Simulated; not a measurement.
# CaS (Oldhamite): optical spectrum from first principles

What colour and refractive index does CaS (Oldhamite) have at this level of theory? The cell comes from an older database entry, whose edges can differ from later determinations, mostly by under a per cent.

Method: DFT, PBE, plane-wave PAW, default files, scalar-relativistic, independent-particle optical response without local fields.

The database entry behind the starting cell differs from later determinations by our own check (0.1 to 0.3 % short, probably kX units), so it need not match the best structure at ambient conditions.

**1. Starting point**

It takes space group Fm-3m (No. 225, cubic). The conventional cell has a = 5.686 Å, b = 5.686 Å, c = 5.686 Å, α = 90.00°, β = 90.00°, γ = 90.00°. Ca has 6 S at 2.84 Å nearest. S has 6 Ca at 2.84 Å nearest. Farther neighbours and most contacts between anions are not listed.

**2. Ground state and bands**

First the ground state: is it a metal or has it a gap?

This step: DFT, PBE, plane-wave PAW, default files, scalar-relativistic, ground state.

The input, input.yaml:

```yaml
crystal:
  lattice:
    - [0.0, 2.843, 2.843]
    - [2.843, 0.0, 2.843]
    - [2.843, 2.843, 0.0]
  atoms:
    - { symbol: Ca, position: [0.0, 0.0, 0.0] }
    - { symbol: S, position: [0.5, 0.5, 0.5] }
kpoints:
  mp_grid: { grid: [7, 7, 7] }
  band_path:
    path:
      - [[0.0, 0.0, 0.0], [0.5, 0.0, 0.5], [0.5, 0.25, 0.75], [0.375, 0.375, 0.75], [0.0, 0.0, 0.0], [0.5, 0.5, 0.5], [0.625, 0.25, 0.625], [0.5, 0.25, 0.75], [0.5, 0.5, 0.5], [0.375, 0.375, 0.75]]
      - [[0.625, 0.25, 0.625], [0.5, 0.0, 0.5]]
    npoints: 6
scf:
  occupations: { method: fermi_dirac, width: 0.05 }
  n_extra_bands: 6
hamiltonian:
  xc: pbe
  pseudopotentials: { kind: paw }
output:
  forces: true
  stress: true
  populations: true
  write_bands: true
  write_density: true
  write_potential: true
  elf: true
  volumetric_format: npy
```

Started as:

```bash
dft run input.yaml --threads 4 --pin off --max-ram 8192MiB --backend cpu --events-out ev --progress --plain --runs-dir out
```

Numbers of over 12 decimals in the logs are rounded to 6 here.

The log of the run:

```text
scf.n_extra_bands = 6 over 8 filled bands (N_el = 16.0): the run solves 14 bands
Engine: dft, aarch64-unknown-linux-gnu
Pseudopotentials: kind: paw
Pseudopotential: Ca, paw, valence charge 10, recommended cutoff 420 eV (normal), Ca.paw
Pseudopotential: S, paw, valence charge 6, recommended cutoff 420 eV (normal), S.paw
Functional definition: PBE
  parameter kappa = 0.804
  parameter beta = 0.066725
  exchange = pbe_x(kappa = kappa, mu = beta*pi^2/3)
  correlation = pbe_c(beta = beta)
Crystal: 2 atoms, lattice volume = 45.958 Å³
Basis set: ecut = 420 eV, 893 PW (Γ), exchange–correlation on 54×54×54 points (8 copies of the dense FFT grid, shifted against one another)
Bands: 14, of which v1, the nominal top of the filled ones, is band 8 counted from 1 (7 counted from 0)
Symmetry: 48 space group operations
Space group: Fm-3m (ITA 225), of the structure as read, at distance tolerance 3.6e-5 Å
k-points: 20 of 343
Non-local potential: Ca, projectors of the file, l = 0: 3, l = 1: 2, l = 2: 2
Non-local potential: S, projectors of the file, l = 0: 2, l = 1: 2, l = 2: 2
PAW form: soft (Blöchl's): semilocal exchange-correlation on the pseudo side does not see the compensation charge
PAW one-centre angular grid: Ca, 110 points (default); XC on 64 Gauss nodes
PAW one-centre angular grid: S, 110 points (default); XC on 64 Gauss nodes
Initial density: superposition of atomic densities (neutral atoms: chi_scale 0, normalization atom), corrected by the library's trained network
Initial wavefunctions: pseudopotential atomic-orbital guess
Functional: x = pbe(κ = 0.804, μ = 0.219515), c = pbe(β = 0.066725)
SCF iter   1: F=—  HF=-2723.260420 eV  |F-HF|=—  |Δ(HF+E_count)|=         —  Δρ=3.57e-4  dr2=4.09e-5  ethr=1.77e-3  ⟨swp⟩=7.8  Hψ=1936  notcnv=0  defer=2
preconditioner: auto → none  [insulator: Δε(μ)=2.412 eV  Ē_g=16.912 eV  σ=0.050 eV  W_gap=1.00  n_scr=14 (ndim 8)  ℏωp=20.5 eV  f_vac=0.000  D(μ)=0.00/eV (n_scr^D=0)  ε∞_Penn≈2.5]
SCF iter   2: F=—  HF=-2723.260441 eV  |F-HF|=—  |Δ(HF+E_count)|=   2.07e-5  Δρ=3.87e-4  dr2=1.18e-4  ethr=2.55e-7  ⟨swp⟩=3.0  Hψ=650  notcnv=0  defer=7
SCF iter   3: F=—  HF=-2723.260420 eV  |F-HF|=—  |Δ(HF+E_count)|=   2.10e-5  Δρ=1.65e-4  dr2=1.62e-5  ethr=2.55e-7  ⟨swp⟩=2.3  Hψ=352  notcnv=0  defer=7
SCF iter   4: F=—  HF=-2723.260436 eV  |F-HF|=—  |Δ(HF+E_count)|=   1.54e-5  Δρ=4.02e-5  dr2=8.20e-7  ethr=1.02e-7  ⟨swp⟩=2.0  Hψ=390  notcnv=0  defer=7
SCF iter   5: F=—  HF=-2723.260436 eV  |F-HF|=—  |Δ(HF+E_count)|=   5.58e-7  Δρ=2.66e-5  dr2=6.00e-7  ethr=5.13e-9  ⟨swp⟩=2.0  Hψ=403  notcnv=0  defer=7
SCF iter   6: F=—  HF=-2723.260436 eV  |F-HF|=—  |Δ(HF+E_count)|=   1.56e-7  Δρ=1.16e-5  dr2=1.17e-7  ethr=3.75e-9  ⟨swp⟩=2.0  Hψ=295  notcnv=0  defer=7
SCF iter   7: F=-2723.260436 eV  HF=-2723.260436 eV  |F-HF|=4.68e-9  |Δ(HF+E_count)|=   3.89e-8  Δρ=2.48e-6  dr2=5.38e-9  ethr=6.25e-10  ⟨swp⟩=10.9  Hψ=1627  notcnv=0
SCF 1 converged in 7 iterations: F = -2723.260436 eV  dr2 = 5.38e-9
  greatest PAW one-centre occupation: 0.995 electrons in one spin orbital (limit 2), on the Ca atom at site 0 (counted from 0), in its partial waves of l = 0
NSCF: frozen V_eff on 62 k-points
SCF converged after 7 iterations
Free energy (F): -2723.260436 eV
Harris-Foulkes:  -2723.260436 eV  (|F-HF|=4.68e-9)
Internal energy: -2723.260436 eV  (E = F + TS)
E sigma→0 (E₀):  -2723.260436 eV
Fermi energy:    7.210772 eV
--- Per-component energies (eV) ---
  E_band       = -133.792748
  E_kinetic    = 386.705060
  E_local      = -821.692460  (includes V_loc(G=0)·N_el)
  E_nonlocal   = 91.688848
  E_hartree    = 269.948764
  E_xc         = -236.099704
  E_vxc        = -260.926534  (∫ρ·V_xc dr)
  E_paw        = -1458.676848  (= ΣΔE_a)
  E_vpaw       = -69.466071  (= ΣTr[D̂ρ^β])
  E_aug_tail   = -0.000004  (compensation charges beyond the density's cutoff)
  E_ewald      = -955.134092
  E_smearing   = -0.000000  (= −TS)
  E_closure    = 0.000000  (closes the sum)
  Σ components = -2723.260436   (vs F -2723.260436, Δ=0.00e0)
--- Forces (eV/Å), atoms counted from 1 ---
  atom   1  Ca    -0.00000000     0.00000000     0.00000000
  atom   2  S      0.00000000    -0.00000000     0.00000000
  max |Σ_I F_I| component: 8.74e-30 eV/Å
--- Stress (GPa, compression-positive) ---
        0.796871      -0.000000       0.000000
        0.000000       0.796871       0.000000
        0.000000      -0.000000       0.796871
  P = ⅓ Tr σ = 0.7969 GPa (7.969 kbar)
--- Band table (eV; the first three rows and the last of 20) ---
  k-point 0: bands = [... 4 lower, -5.3172, 6.0181, 6.0181, 6.0181, 10.1814, 10.1814, 10.1814, 10.2022, ... 2 higher]
  k-point 1: bands = [... 4 lower, -5.1773, 5.1957, 5.7330, 5.7330, 10.1849, 10.4751, 10.4751, 11.1618, ... 2 higher]
  k-point 2: bands = [... 4 lower, -4.8424, 3.8821, 5.2271, 5.2271, 10.3965, 11.2043, 11.2043, 12.5425, ... 2 higher]
  k-point 19: bands = [... 4 lower, -4.5684, 4.0559, 4.1335, 4.7290, 10.4250, 11.3768, 12.2120, 12.5516, ... 2 higher]
--- Löwdin populations: 2 sites ---
  site symbol       q [e]
     0     Ca      8.4336
     1      S      7.2913
  spilling = 0.017189 (of n_electrons = 16.000000)
```

Run time: 0.55 s. Hardware: 4 threads of Arm Neoverse V2, shared host; peak memory 0.29 GiB; 1.7 s of CPU time.

Numbers from this step:

- free energy: -2723.2604 eV
- Fermi energy: 7.211 eV
- gap by band count: 2.418 eV
- electrons: 16
- symmetry operations: 48
- pressure: 0.7969 GPa
- gap on the k-mesh: 2.418 eV
- volume: 45.96 Å³
- gap on the path: 2.351 eV
- least direct gap on the path: 3.161 eV

There is a gap, 2.35 eV on the path, so no carriers' term is needed. The cell is left with a pressure of 0.8 GPa, as it stands unrelaxed at this level.

Electronic bands along the path, in eV, zero at the Fermi level; v1 is the highest filled band, c1 the lowest empty one:

```
    point      v4     v3     v2     v1    c1    c2    c3    c4
        Γ  -12.53  -1.19  -1.19  -1.19  2.97  2.97  2.97  2.99
  halfway  -12.12  -3.16  -1.73  -1.73  1.91  3.96  4.02  4.71
        X  -11.90  -3.48  -2.00  -2.00  1.16  4.41  4.85  5.60
  halfway  -11.84  -3.36  -2.40  -2.40  1.97  4.64  5.13  5.41
        W  -11.78  -2.98  -2.98  -2.75  3.64  3.64  4.81  5.25
  halfway  -11.79  -3.17  -3.01  -2.43  2.83  4.50  4.98  5.30
        K  -11.80  -3.24  -3.07  -2.22  2.49  5.12  5.24  5.25
  halfway  -12.02  -3.30  -2.09  -2.08  3.44  3.77  4.06  4.65
        Γ  -12.53  -1.19  -1.19  -1.19  2.97  2.97  2.97  2.99
  halfway  -12.14  -3.02  -1.86  -1.86  3.10  3.78  3.78  4.99
        L  -11.71  -4.30  -2.35  -2.35  4.03  4.88  5.02  5.02
  halfway  -11.74  -3.94  -2.65  -2.32  3.65  4.59  5.01  5.62
        U  -11.80  -3.24  -3.07  -2.22  2.49  5.12  5.24  5.25
  halfway  -11.79  -3.17  -3.01  -2.43  2.83  4.50  4.98  5.30
        W  -11.78  -2.98  -2.98  -2.75  3.64  3.64  4.81  5.25
  halfway  -11.75  -3.83  -2.69  -2.36  3.79  4.12  5.26  5.58
        L  -11.71  -4.30  -2.35  -2.35  4.03  4.88  5.02  5.02
  halfway  -11.74  -3.94  -2.65  -2.32  3.65  4.59  5.01  5.62
        K  -11.80  -3.24  -3.07  -2.22  2.49  5.12  5.24  5.25
jump to U  -11.80  -3.24  -3.07  -2.22  2.49  5.12  5.24  5.25
  halfway  -11.87  -3.42  -2.38  -2.07  1.57  4.68  5.21  5.49
        X  -11.90  -3.48  -2.00  -2.00  1.16  4.41  4.85  5.60
```

The electronic bands as a text plot (rows in eV, shown from -9.2 to 3.6 only):

```
    3.3 |++          ++      +++++++++++     +   +          +
    2.8 |++            ++       ++++++        + +
    2.2 |  ++       +    +                     +             ++
    1.7 |    +++   +                                           +
    1.2 |       +++                                             +
    0.6 |
    0.1 |
   -0.4 |
   -1.0 |*                        *
   -1.5 | ****                 *** ***
   -2.0 |     ******    **   **     ****      **             ****
   -2.5 |  **       ****  ***  *        ******  *************  *
   -3.1 |    *      *******  **       *      ********       ***
   -3.6 |     ******      ***          *     **     **      *  **
   -4.1 |                               *****         ******
   -4.7 |
   -5.2 |
   -5.7 |
   -6.3 |
   -6.8 |
   -7.3 |
   -7.9 |
   -8.4 |
   -8.9 |
         Γ       X    W  K        Γ      L     U  W     L   K|U X
```

Valence density in the ac plane of the conventional cell at fractional y = 0.000, with atoms of Ca and S within 0.2 Å of it. It is the smooth field of the valence electrons, not physical close to the nuclei.

Ten steps, logarithmic in the rise over the least value, from '_' (0.1 e/Å³) to '@' (6.5 e/Å³), each cell a mean:
```
@@%%++::::==**++==**++--::==##@@
##**--..::--++****++==::..::++##
==--..____::--======--..____::==
::..________::::::::..______..::
----::______..::::::______..::--
++++--::__..--++**==::__..--==++
++**++--..--**%%@@##==::::==++**
--++++--::==##@@@@@@**::::==**==
==**++--::==##@@@@%%++::::==**++
**++==::..::++####**--..::--++**
====--..____::====--..____::--==
::::..______..::::..________::::
::::______..::------::______..::
**==::__..--==++++++--::__..--++
@@##==::::==++**++**++--..--**%%
@@@@**::::==**==--++++--::==##@@
```

ELF in the ac plane of the conventional cell at fractional y = 0.000, with atoms of Ca and S within 0.2 Å of it. It is the smooth field of the valence electrons, not physical close to the nuclei.

Values, 16 rows by 16 columns, each cell a mean:
```
0.82 0.85 0.60 0.16 0.48 0.83 0.79 0.40 0.26 0.66 0.85 0.70 0.23 0.35 0.79 0.83
0.82 0.72 0.34 0.10 0.43 0.78 0.85 0.79 0.77 0.84 0.84 0.65 0.19 0.17 0.58 0.79
0.39 0.25 0.07 0.06 0.29 0.63 0.78 0.83 0.83 0.81 0.73 0.46 0.13 0.05 0.17 0.35
0.23 0.21 0.17 0.10 0.13 0.29 0.43 0.48 0.49 0.46 0.37 0.18 0.09 0.13 0.19 0.23
0.71 0.68 0.57 0.32 0.10 0.06 0.10 0.16 0.18 0.13 0.07 0.06 0.18 0.46 0.65 0.70
0.84 0.85 0.79 0.57 0.17 0.07 0.34 0.60 0.65 0.49 0.19 0.07 0.37 0.73 0.84 0.85
0.55 0.76 0.85 0.68 0.21 0.25 0.72 0.85 0.84 0.81 0.49 0.13 0.46 0.81 0.84 0.66
0.10 0.55 0.84 0.71 0.23 0.39 0.82 0.82 0.78 0.84 0.65 0.18 0.49 0.83 0.77 0.26
0.26 0.66 0.85 0.70 0.23 0.35 0.79 0.83 0.82 0.85 0.60 0.16 0.48 0.83 0.79 0.40
0.77 0.84 0.84 0.65 0.19 0.17 0.58 0.79 0.82 0.72 0.34 0.10 0.43 0.78 0.85 0.79
0.83 0.81 0.73 0.46 0.13 0.05 0.17 0.35 0.39 0.25 0.07 0.06 0.29 0.63 0.78 0.83
0.49 0.46 0.37 0.18 0.09 0.13 0.19 0.23 0.23 0.21 0.17 0.10 0.13 0.29 0.43 0.48
0.18 0.13 0.07 0.06 0.18 0.46 0.65 0.70 0.71 0.68 0.57 0.32 0.10 0.06 0.10 0.16
0.65 0.49 0.19 0.07 0.37 0.73 0.84 0.85 0.84 0.85 0.79 0.57 0.17 0.07 0.34 0.60
0.84 0.81 0.49 0.13 0.46 0.81 0.84 0.66 0.55 0.76 0.85 0.68 0.21 0.25 0.72 0.85
0.78 0.84 0.65 0.18 0.49 0.83 0.77 0.26 0.10 0.55 0.84 0.71 0.23 0.39 0.82 0.82
```

(Continued in part 2 of 2.)

[Logs are printed without paths, hosts, clocks, repeated set-up lines and the standing remarks that a program may print on its own settings, such as how far it seeks lower states.]

[Hosts, paths, dates, database ids (printed as entryN), source tags and the programs' standing remarks are cut or masked in the printed files.]
